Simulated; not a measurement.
# HfPbO3 (Pm-3m): a soft mode frozen in, part 3 of 3

Aim: this structure of HfPbO3 (Pm-3m) is to be tested for unstable modes, and one is followed downhill.

DFT PBEsol, scalar-relativistic, plane waves, PAW; PAW set soft_1.

So far. Step 5 (Energy along the mode, all amplitudes (two of the runs …): The lowest of the steps tried is at 0.32 Å, 16.0 meV/atom below the parent; the bottom of the well need not coincide with a step. Step 7 (The new phase in its own primitive cell): The largest force component left is 0.95 meV/Å and the pressure is -0.003 GPa, within the tolerances set. The cell now holds 14.15 Å³/atom. The relaxed cell has a = 4.105, c = 4.200 Å (conventional setting).

**8. Modes of the new phase, k-mesh 8×8×8**

A relaxed structure may still be a saddle point, so its zone-centre modes are computed. The response to a homogeneous field gives the Born charges and the dielectric tensor, and its change with displacement the Raman tensors.

input.yaml reads:

```yaml
crystal:
  lattice:
    - [4.1045863834, 0.0, 0.0]
    - [0.0, 4.1045863834, 0.0]
    - [0.0, 0.0, 4.1996241712]
  atoms:
    - { symbol: Hf, position: [0.5, 0.5, 0.4830344343] }
    - { symbol: Pb, position: [0.0, 0.0, 0.0512654764] }
    - { symbol: O, position: [0.0, 0.5, 0.4170135672] }
    - { symbol: O, position: [0.5, 0.5, 0.9547005117] }
    - { symbol: O, position: [0.5, 0.0, 0.4170135672] }
kpoints:
  mp_grid: { grid: [8, 8, 8] }
hamiltonian:
  xc: pbesol
  pseudopotentials: { kind: paw, paw: { folder: soft_1 }, xc_functional: pbe }
scf:
  occupations: { method: fixed }
output:
  eigenvalues: true
phonons:
  method: dfpt
  dielectric: true
  rigid_motions: translations
  raman: true
```

Launch:

```sh
$ dft run input.yaml --threads 4 --pin off --max-ram 10240MiB --backend cpu --events-out ev --progress --plain --runs-dir out
```

Numbers of over 12 decimals in the logs are rounded to 6 here.

Output:

```text
[...]
Crystal: 5 atoms, lattice volume = 70.754 Å³
Basis set: ecut = 420 eV, 1359 PW (Γ), exchange–correlation on 60×60×60 points (8 copies of the dense FFT grid, shifted against one another)
Bands: 35, of which v1, the nominal top of the filled ones, is band 29 counted from 1 (28 counted from 0)
Symmetry: 8 space group operations
k-points: 260 of 512 (irreducible under 1 space group operation, time reversal used)
[...]
SCF iter   1: F=—  HF=-29046.933431 eV  |F-HF|=—  |Δ(HF+E_count)|=         —  Δρ=9.22e-2  dr2=9.10e0  ethr=3.10e-3  ⟨swp⟩=4.6  Hψ=28866  notcnv=0  defer=773
[...]
SCF iter  14: F=-29043.612777 eV  HF=-29043.612777 eV  |F-HF|=0.00e0  |Δ(HF+E_count)|=  3.64e-11  Δρ=1.04e-7  dr2=6.32e-12  ethr=1.00e-12  ⟨swp⟩=13.3  Hψ=58932  notcnv=0
SCF 1 converged in 14 iterations: F = -29043.612777 eV  dr2 = 6.32e-12
[...]
DFPT response loops at Γ: preconditioner auto → Resta (q_TF=auto, 2.639 Å⁻¹)  ε∞=5.3 (no band partly filled); β = 1.00, the filter's whole step (`scf.mixing.beta` (0.50) is not read by the response loops at its default; to damp them type it under 1.00, their step now; it binds the ground state too); Broyden in place of MSR1
[...]
Bands: 30, of which v1, the nominal top of the filled ones, is band 29 counted from 1 (28 counted from 0)
k-points: 75
[...]
Eigensolver: Dense (75 Hₖ)
SCF iter   1: F=—  HF=-29043.590505 eV  |F-HF|=—  |Δ(HF+E_count)|=         —  Δρ=3.32e-4  dr2=1.38e-5  ethr=1.00e-1
[...]
SCF iter   8: F=-29043.590502 eV  HF=-29043.590502 eV  |F-HF|=7.28e-12  |Δ(HF+E_count)|=  1.20e-10  Δρ=1.64e-7  dr2=2.69e-11  ethr=1.18e-12
SCF 1 converged in 8 iterations: F = -29043.590502 eV  dr2 = 2.69e-11
[...]
SCF converged after 14 iterations
Free energy (F): -29043.612777 eV
[...]
Internal energy: -29043.612777 eV  (E = F + TS)
E sigma→0 (E₀):  -29043.612777 eV
Fermi energy:    10.987912 eV
[...]
--- Band table (eV; the first three rows and the last of 260) ---
  k-point 0: bands = [... 25 lower, 9.7024, 9.8911, 9.8911, 10.3779, 14.8169, 15.5156, 15.5156, 16.4039, ... 2 higher]
  k-point 1: bands = [... 25 lower, 9.5655, 9.9465, 9.9465, 10.0064, 14.8224, 15.7583, 15.7583, 15.8346, ... 2 higher]
  k-point 2: bands = [... 25 lower, 9.3565, 9.7523, 9.9946, 9.9946, 14.7083, 14.8358, 16.2816, 16.2816, ... 2 higher]
  k-point 259: bands = [... 25 lower, 7.2018, 10.3153, 10.7251, 10.7251, 16.8458, 17.0910, 17.0910, 18.2659, ... 2 higher]
[...]
k mesh reduced under 1 symmetry operation, with k and −k counted as one. Each operation leaves every solved perturbation unchanged. A smaller set is not considered because the run solves the response to a homogeneous field
  ASR residual: 5.929e-5 → 0.000e0 eV/Å²; symmetrization residual: 2.078e-5 eV/Å²
  ASR residual per site (eV/Å²): 5.93e-5 1.35e-5 4.30e-5 3.21e-5 4.30e-5
[...]
ε∞ (high-frequency dielectric tensor):
        6.236284    -0.000000     0.000000
       -0.000000     6.236284    -0.000000
        0.000000    -0.000000     5.842468
[...]
Born effective charges Z* (e; rows j = field, columns β = displacement):
    site 0:
         5.43097    0.00000    0.00000
         0.00000    5.43097    0.00000
         0.00000    0.00000    5.69387
    site 1:
         3.90430   -0.00000    0.00000
        -0.00000    3.90430   -0.00000
         0.00000   -0.00000    2.87714
    site 2:
        -4.37070    0.00000   -0.00000
         0.00000   -2.68013    0.00000
        -0.00000    0.00000   -2.06221
    site 3:
        -2.28445    0.00000   -0.00000
         0.00000   -2.28445    0.00000
        -0.00000    0.00000   -4.44659
    site 4:
        -2.68013   -0.00000   -0.00000
        -0.00000   -4.37070    0.00000
        -0.00000    0.00000   -2.06221
  Z* charge neutrality: 2.365e-3 e pre-enforcement
[...]
optical modes at Γ without the LO–TO term, one row a degenerate level:
      ω (cm⁻¹)  modes    IR ((D/Å)²/amu)  static Raman (Å⁴/amu)  depolarisation
        -55.52      2            27.5517                 7.5081           0.750
        112.64      1             0.9832                33.8301           0.004
        169.08      2            39.3993                 2.2738           0.750
        195.37      2             0.4260                39.1703           0.750
        243.18      1            27.1596                74.6809           0.002
        250.19      1             0.0000                26.1584           0.750
        555.00      1            17.7462                99.7541           0.033
        556.82      2            34.5034                84.3315           0.750
  optical modes at Γ + LO–TO along q̂ = [1.0000, 0.0000, 0.0000]:
      ω (cm⁻¹)  modes    IR ((D/Å)²/amu)  static Raman (Å⁴/amu)  depolarisation
        -55.52      1            13.7758                 3.7541           0.750
         89.98      1             0.2716                 0.1454           0.750
        112.64      1             0.9832                33.8301           0.004
        169.08      1            19.6996                 1.1369           0.750
        195.12      1             0.0020                18.5021           0.750
        195.37      1             0.2130                19.5852           0.750
        243.18      1            27.1596                74.6809           0.002
        250.19      1             0.0000                26.1584           0.750
        359.45      1            13.0229                 5.0716           0.750
        555.00      1            17.7462                99.7541           0.033
        556.82      1            17.2517                42.1657           0.750
        666.77      1            37.6438                14.6667           0.750
  optical modes at Γ + LO–TO along q̂ = [0.0000, 1.0000, 0.0000]:
      ω (cm⁻¹)  modes    IR ((D/Å)²/amu)  static Raman (Å⁴/amu)  depolarisation
        -55.52      1            13.7758                 3.7541           0.750
         89.98      1             0.2716                 0.1454           0.750
        112.64      1             0.9832                33.8301           0.004
        169.08      1            19.6996                 1.1369           0.750
        195.12      1             0.0020                18.5021           0.750
        195.37      1             0.2130                19.5852           0.750
        243.18      1            27.1596                74.6809           0.002
        250.19      1             0.0000                26.1584           0.750
        359.45      1            13.0229                 5.0716           0.750
        555.00      1            17.7462                99.7541           0.033
        556.82      1            17.2517                42.1657           0.750
        666.77      1            37.6438                14.6667           0.750
  optical modes at Γ + LO–TO along q̂ = [0.0000, 0.0000, 1.0000]:
      ω (cm⁻¹)  modes    IR ((D/Å)²/amu)  static Raman (Å⁴/amu)  depolarisation
        -55.52      2            27.5517                 7.5081           0.750
        117.64      1             0.0498                18.6928           0.011
        169.08      2            39.3993                 2.2738           0.750
        195.37      2             0.4260                39.1703           0.750
        250.19      1             0.0000                26.1584           0.750
        387.28      1             9.2678                 5.1952           0.062
        556.82      2            34.5034                84.3315           0.750
        672.89      1            36.5714                72.3065           0.035
```

Wall time 11 min (4 threads of Arm Neoverse V1, shared host); peak memory 2.7 GiB.

This step gave:

* sum-rule residual before enforcement: 5.93e-5 eV/Å²
* miss of the charge sum rule: 0.002365 e
* estimated error of the dielectric tensor: 0.01803
* estimated error of the Born charges: 0.02974 e
* point group: 4mm
* highest optical mode at the zone centre (no LO-TO term): 556.8 cm⁻¹
* lowest optical zone-centre mode: -55.52 cm⁻¹
* mean high-frequency dielectric constant: 6.105
* largest Born charge (third of the trace): 5.519 e
* top of the zone-centre spectrum with the field: 672.9 cm⁻¹

Without the LO-TO term. Patterns of degenerate modes are one choice out of their space. The modes at Γ (shares of kinetic energy by element, %) (negative means imaginary):

```
mode  frequency (cm⁻¹)  symmetry  Hf %  Pb %  O %
   1             -55.5         E    16    44   40
   2             -55.5         E    16    44   40
   3               0.0  acoustic    41    48   11
   4               0.0  acoustic    41    48   11
   5               0.0  acoustic    41    48   11
   6             112.6        A1    41    52    7
   7             169.1         E    38     7   55
   8             169.1         E    38     7   55
   9             195.4         E     3     1   96
  10             195.4         E     3     1   96
  11             243.2        A1    15     0   84
  12             250.2        B1     0     0  100
  13             555.0        A1     2     0   98
  14             556.8         E     2     0   98
  15             556.8         E     2     0   98
```

Displacements in mode 1 (-55.5 cm⁻¹), the largest set to 1:
```
Hf1 -0.12 -0.26  0.00
Pb2  0.18  0.41  0.00
O3  -0.21 -0.86  0.00
O4  -0.44 -1.00  0.00
O5  -0.37 -0.48  0.00
```

Displacements in mode 9 (195.4 cm⁻¹), the largest set to 1:
```
Hf1  0.00 -0.06  0.00
Pb2  0.00  0.03  0.00
O3   0.00 -0.75  0.00
O4   0.02  1.00  0.00
O5  -0.01  0.00  0.00
```

Optical modes at the zone centre, without and with the macroscopic field of the longitudinal modes; each column is sorted by frequency, so a row need not hold one and the same mode. Modes with and without the field, by row:

```
rank among optical modes  no field (cm⁻¹)  q along (1, 0, 0) (cm⁻¹)  q along (0, 0, 1) (cm⁻¹)
                       1            -55.5                     -55.5                     -55.5
                       2            -55.5                        90                     -55.5
                       3            112.6                     112.6                     117.6
                       4            169.1                     169.1                     169.1
                       5            169.1                     195.1                     169.1
                       6            195.4                     195.4                     195.4
                       7            195.4                     243.2                     195.4
                       8            243.2                     250.2                     250.2
                       9            250.2                     359.4                     387.3
                      10              555                       555                     556.8
                      11            556.8                     556.8                     556.8
                      12            556.8                     666.8                     672.9
```

Born charge (rows field, columns displacement) (e), principal values of the symmetric part by kind of site:

```
atom  atoms with these values    low  middle   high   mean
 Hf1                        1   5.43    5.43   5.69   5.52
 Pb2                        1   2.88    3.90   3.90   3.56
  O3                        2  -4.37   -2.68  -2.06  -3.04
  O4                        1  -4.45   -2.28  -2.28  -3.01
```

In full for Hf1:

```
5.43 0.00 0.00
0.00 5.43 0.00
0.00 0.00 5.69
```

High-frequency dielectric tensor:

```
6.24 0.00 0.00
0.00 6.24 0.00
0.00 0.00 5.84
```

Transverse modes; imaginary modes are left out. Lines of the infrared spectrum (strongest = 100):

```
position (cm⁻¹)  label  relative intensity
            113     A1                 2.5
            169      E                 100
            195      E                 1.1
            243     A1                  69
            250     B1                 0.0
            555     A1                  45
            557      E                  88
```

Activity x (w_L - w)^4 (n + 1)/w, 532 nm, 300 K; imaginary modes are left out; modes without the macroscopic field alone. Lines of the Raman spectrum (strongest = 100):

```
position (cm⁻¹)  label  relative intensity
            113     A1                 100
            169      E                 3.3
            195      E                  45
            243     A1                  60
            250     B1                  20
            555     A1                  24
            557      E                  21
```

Before it was imposed, the acoustic sum rule was missed by 5.9e-5 eV/Å² and the charge sum rule by 0.0024 e. Small misses are needed for a sound result but don't prove that mesh and cutoff are converged. The lowest optical mode is imaginary, 55.5i cm⁻¹, so the energy falls along it.

**9. Results**

| Quantity | Value |
| --- | --- |
| unstable mode of the parent | q = (0, 0, 0), 119i cm⁻¹ |
| depth at the lowest point sampled | 16.0 meV/atom |
| largest atomic shift at that point | 0.32 Å |
| space group reached (within 0.01 Å) | P4mm |
| energy gained over the parent (first relaxation, on the mesh of the frozen mode) | 28.3 meV/atom |
| volume per atom, phase reached | 14.2 Å³ |
| gap on the k-mesh, phase reached | 2.16 eV |
| lowest optical zone-centre mode, phase reached | -55.5 cm⁻¹ |
| highest optical mode at the zone centre (no LO-TO term), phase reached | 557 cm⁻¹ |

What this shows: Along this mode the structure falls into P4mm, 28.3 meV/atom below the parent. At the parent's cell the well is 15.99 meV/atom deep on the steps tried, with its lowest point at a shift of 0.32 Å. Relaxing atoms and cell changes the gain by +12.36 meV/atom against the lowest step (energies at zero smearing). The new phase still has an imaginary mode at the zone centre of its cell, so it is a saddle point on the way to a lower structure. Of the 3 patterns followed to their end from this parent, this one ends 9.15 meV/atom above the lowest, R3m. Each path keeps the symmetry of its pattern, so a lower phase may lie along a pattern not tried. Spin-orbit coupling is left out, which can matter for the heavy elements here. The PAW files were made for PBE and serve the other functionals too.

[Logs are printed without paths, hosts, clocks, repeated set-up lines and the standing remarks that a program may print on its own settings, such as how far it seeks lower states.]

[Hosts, paths, dates, database ids (printed as entryN), source tags and the programs' standing remarks are cut or masked in the printed files.]
